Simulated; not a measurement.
Computed results, one entry a study.

```json
{"subject": "SrO (Fm-3m) as a reference phase", "lattice_ang": [[-0.0, 2.5801, 2.5801], [2.5801, 0.0, 2.5801], [2.5801, 2.5801, 0.0]], "atoms": [["Sr", 0.5, 0.5, 0.5], ["O", 1.0, 0.0, 0.0]], "method": "plane-wave PAW DFT, r2SCAN; relaxation of a reference phase for chemical potentials; PAW set soft_1", "program": "unnamed code", "settings": "cutoff 500 eV, 9×9×9 k-mesh, smearing width 0.01 eV, PAW set soft 1", "cost": "1 run, 5.6 s in all on 4 threads of Arm Neoverse N1, shared host (the runs of this entry)", "results": {"formation_energy_from_sr_fcc_and_o_o2_molecule": "-2.975 eV/atom", "volume_per_atom_start_and_end": "17.25 and 17.18 Å³", "cell_vectors_at_the_end_lengths": "3.649, 3.649, 3.649 Å"}}
```

[Logs are printed without paths, hosts, clocks, repeated set-up lines and the standing remarks that a program may print on its own settings, such as how far it seeks lower states.]

[Hosts, paths, dates, database ids (printed as entryN), source tags and the programs' standing remarks are cut or masked in the printed files.]
